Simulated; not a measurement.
# The gap of RbBr (Fm-3m): a ladder of methods and an error budget, part 3 of 3

Aim: a best estimate of the quasiparticle gap of RbBr (Fm-3m), with each correction and its cost laid out.

Density functionals, hybrids, G0W0, plane waves, PAW. Known limits of the many-body steps: not at the basis limit; no spin-orbit coupling.

So far. Step 13 (G0W0@HSE06, 4×4×4 mesh, 240 empty bands, screening to …): Against the run with 4×4×4 mesh, 240 empty bands, screening to 120 eV, PAW set soft_1 files on PBE, the gap moves by +0.54 eV, while the start moved by +1.16 eV. Step 14 (G0W0@PBE, 4×4×4 mesh, 240 empty bands, screening to 120 …): Against the run with 4×4×4 mesh, 240 empty bands, screening to 120 eV, PAW set soft_1 files, the gap moves by −0.0004 eV.

The database entry behind the starting cell differs from later determinations by our own check (about 0.5 % short), so it need not match the best structure at ambient conditions.

In doubt: masses and optical values from hybrid runs of this build are listed as unsure (steps 13, 16), which bears on the screening that GW takes from such a start.

### 15. G0W0@PBE, 4×4×4 mesh, 240 empty bands, screening to 120 eV, hard PAW files

Other atomic data (hard PAW) test the pseudisation: the cutoff goes from 420 to 680 eV and the valence electrons from 16 to 26, which opens shells that were frozen.

This step: G0W0 on PBE, plane waves, PAW.

File input.yaml:

```yaml
crystal:
  lattice:
    - [0.0, 3.427, 3.427]
    - [3.427, 0.0, 3.427]
    - [3.427, 3.427, 0.0]
  atoms:
    - { symbol: Rb, position: [0.0, 0.0, 0.0] }
    - { symbol: Br, position: [0.5, 0.5, 0.5] }
kpoints:
  mp_grid: { grid: [4, 4, 4] }
hamiltonian:
  xc: pbe
  pseudopotentials: { kind: paw, source: dft }
scf:
  occupations: { method: fixed }
gw:
  n_empty_bands: 240
  ecut_chi: 120
  qp_bands: [v2, c2]
  qp_kpoints: band_edges
  screening: { model: contour_deformation }
```

Command:

```console
dft run input.yaml --threads 24 --pin off --max-ram 82944MiB --backend cuda --events-out ev --progress --plain --runs-dir out --devices 1 --max-vram 78GiB
```

Numbers of over 12 decimals in the logs are rounded to 6 here.

What it wrote:

```text
GPUs: using 1 of 1 available (devices: 1).
[...]
GPU FFT provider: cuFFT
GPU libraries: cuBLAS 13.8.1, cuFFT 12.4.0, cuSOLVER 12.3.2
[...]
Crystal: 2 atoms, lattice volume = 80.496 Å³
Basis set: ecut = 680 eV, 3287 PW (Γ)
Bands: 17, of which v1, the nominal top of the filled ones, is band 13 counted from 1 (12 counted from 0)
Symmetry: 48 space group operations
[...]
k-points: 8 of 64
[...]
1    15      9.2412    -3.8676    -3.1415    -7.8104  0.8516    10.0489    10.0424  root
[...]
7    12      1.7446   -18.8996     2.0934   -14.8679  0.8034    -0.2498    -0.1938  root
     7    13      1.7446   -18.8996     2.0934   -14.8679  0.8034    -0.2498    -0.1938  root
     7    14      9.1745    -3.9021    -3.1163    -7.7699  0.8508     9.9318     9.9259  root
     7    15      9.1745    -3.9021    -3.1163    -7.7699  0.8508     9.9318     9.9259  root
[key lines of the parts left out:]
SCF converged after 7 iterations
Free energy (F): -9414.534721 eV
Fermi energy:    2.091055 eV
```

Elapsed: 2.5 s, on 1 × NVIDIA GB200 (shared by 2 runs) with 24 threads of Arm Neoverse V2, shared host; peak memory 1.2 GiB.

This step gave:

| Quantity | Value |
| --- | --- |
| bands summed | 253 |
| RPA ε∞ on this mesh (eigenvalues) | 2.359, 2.359, 2.359 |
| plane waves in the screening matrix | 259 |
| G0W0 gap on the mesh | 6.806 eV |
| k of the valence top | 0, 0, 0 |
| k of the conduction bottom | 0, 0, 0 |
| starting gap on the mesh | 4.365 eV |
| least direct G0W0 gap on the computed points | 6.806 eV |

Against the run with 4×4×4 mesh, 240 empty bands, screening to 120 eV, PAW set soft_1 files, the gap moves by +0.018 eV.

### 16. G0W0@PBE0, 4×4×4 mesh, 240 empty bands, screening to 120 eV, PAW set soft_1 files

This step: G0W0 on PBE0, plane waves, PAW; PAW set soft_1.

input.yaml, as its differences from that of step 15:

```diff
@@ -11,4 +11,4 @@
 hamiltonian:
-  xc: pbe
-  pseudopotentials: { kind: paw, source: dft }
+  xc: pbe0
+  pseudopotentials: { kind: paw, paw: { folder: soft_1 } }
 scf:
```

What it wrote:

```text
GPUs: using 1 of 1 available (devices: 1).
[...]
Crystal: 2 atoms, lattice volume = 80.496 Å³
Basis set: ecut = 420 eV, 1591 PW (Γ)
Bands: 12, of which v1, the nominal top of the filled ones, is band 8 counted from 1 (7 counted from 0)
Symmetry: 48 space group operations
[...]
k-points: 8 of 64
[...]
1     9      7.5343    -4.6402    -2.7504    -7.6736  0.8835     7.8177     7.8172  root
     1    10      9.1038    -3.6141    -2.8056    -6.8047  0.8812     9.4896     9.4887  root
[...]
7     7     -0.3797   -18.9589     1.6208   -16.2318  0.8417    -1.4957    -1.4859  root
     7     8     -0.3797   -18.9589     1.6208   -16.2318  0.8417    -1.4957    -1.4859  root
     7     9      9.0184    -3.6494    -2.7835    -6.7848  0.8808     9.3710     9.3703  root
     7    10      9.0184    -3.6494    -2.7835    -6.7848  0.8808     9.3710     9.3703  root
[key lines of the parts left out:]
Free energy (F): -6058.335790 eV
Fermi energy:    -0.001849 eV
```

The job ended after 7.2 s (1 × NVIDIA GB200 (shared by 2 runs) with 24 threads; peak memory 1.2 GiB; 23 s of CPU time).

Numbers from this step:

```yaml
bands_summed: 248
rpa_eps_infinity_on_this_mesh_eigenvalues: 2.077, 2.077, 2.077
plane_waves_in_the_screening_matrix: 259
g0w0_gap_on_the_mesh: 7.540 eV
k_of_the_valence_top: 0, 0, 0
k_of_the_conduction_bottom: 0, 0, 0
starting_gap_on_the_mesh: 6.237 eV
least_direct_g0w0_gap_on_the_computed_points: 7.540 eV
```

Against the run with 4×4×4 mesh, 240 empty bands, screening to 120 eV, PAW set soft_1 files on HSE06, the gap moves by +0.22 eV, while the start moved by +0.72 eV.

### 17. The ladder

Times are wall times on 1 × NVIDIA GB200 (shared by 2 runs) with 24 threads of Arm Neoverse V2, shared host, good to a factor of about two. G0W0 rows are gaps on the mesh, lowered by the amount that the mesh misses the start's edges, a rough step that assumes the same correction there.

| level | gap (eV) | least direct gap (eV) | time |
| --- | --- | --- | --- |
| PBE | 4.36 | 4.36 | 1.4 s |
| LDA | 3.95 | 3.95 | 1.2 s |
| PBE+SOC | 4.20 | 4.20 | 1.1 s |
| r2SCAN | 4.97 | 4.97 | 1.5 s |
| HSE06 | 5.52 | 5.52 | 3 s |
| PBE0 | 6.24 | 6.24 | 2.5 s |
| DDH-PBE0 | 7.33 | 7.33 | 5 s |
| G0W0@PBE (84 empty bands) | 6.54 | - | 1.8 s |
| G0W0@PBE (240 empty bands) | 6.79 | - | 2 s |
| G0W0@PBE (516 empty bands) | 6.91 | - | 4.9 s |
| G0W0@HSE06 (240 empty bands) | 7.32 | - | 6.8 s |
| G0W0@PBE (240 empty bands, plasmon pole) | 6.79 | - | 2.7 s |
| G0W0@PBE (240 empty bands, hard PAW) | 6.81 | - | 2.5 s |
| G0W0@PBE0 (240 empty bands) | 7.54 | - | 7.2 s |

### 18. Adding up the best estimate

| term | eV | running total (eV) |
| --- | --- | --- |
| G0W0 on the mesh, top rung | 6.906 | 6.906 |
| to the limit, by a line in one over the bands through the two top rungs | +0.105 | 7.011 |
| spin-orbit change, from PBE | −0.161 | 6.850 |

Changes that are not added in, each against a run with equal bands and cutoff:

| change | eV |
| --- | --- |
| start HSE06 | +0.54 |
| plasmon pole in place of full frequency | −0.0004 |
| hard PAW files | +0.02 |
| start PBE0 | +0.75 |

### 19. Outcome

| Item | Value |
| --- | --- |
| PBE gap | 4.36 eV, direct |
| HSE06 | 5.52 eV |
| PBE0 | 6.24 eV |
| DDH-PBE0 | 7.33 eV |
| G0W0, top rung on the mesh | 6.91 eV |
| best estimate, G0W0@PBE with spin-orbit change | 6.85 eV |
| GW settings of the top rung | 4×4×4 mesh, 516 empty bands, screening to 200 eV, PAW set soft_1 files |
| known limits | one-shot GW, static lattice; one k mesh, untested |

**Reading.** The best estimate for G0W0@PBE is 6.85 eV, direct on the mesh, against 4.20 eV at the start (both with spin-orbit coupling). The pair of rungs below gives a limit −0.08 eV away. Of the changes left open the largest, +0.75 eV, comes from starting at PBE0. Among the functionals DDH-PBE0 comes nearest: +0.32 eV from the estimate without its spin-orbit term (7.01 eV). The RPA ε∞ on the GW mesh averages 2.4 against 2.5 from perturbation theory, which takes a denser mesh of its own and holds the xc response as well. All runs took 46 s, 61 % of it in G0W0.

[Paths, hosts, dates, memory and timing lines, banners, echoed tables and standing remarks are left out of the program output.]

[Logs are printed without paths, hosts, clocks, repeated set-up lines and the standing remarks that a program may print on its own settings, such as how far it seeks lower states.]

[Runs of the session that timed out or met a known fault of the program may be left out.]

[Cells called generated may have been cut or substituted from an entry of the Crystallography Open Database or the Materials Project.]

[Hosts, paths, dates, database ids (printed as entryN), source tags and the programs' standing remarks are cut or masked in the printed files.]
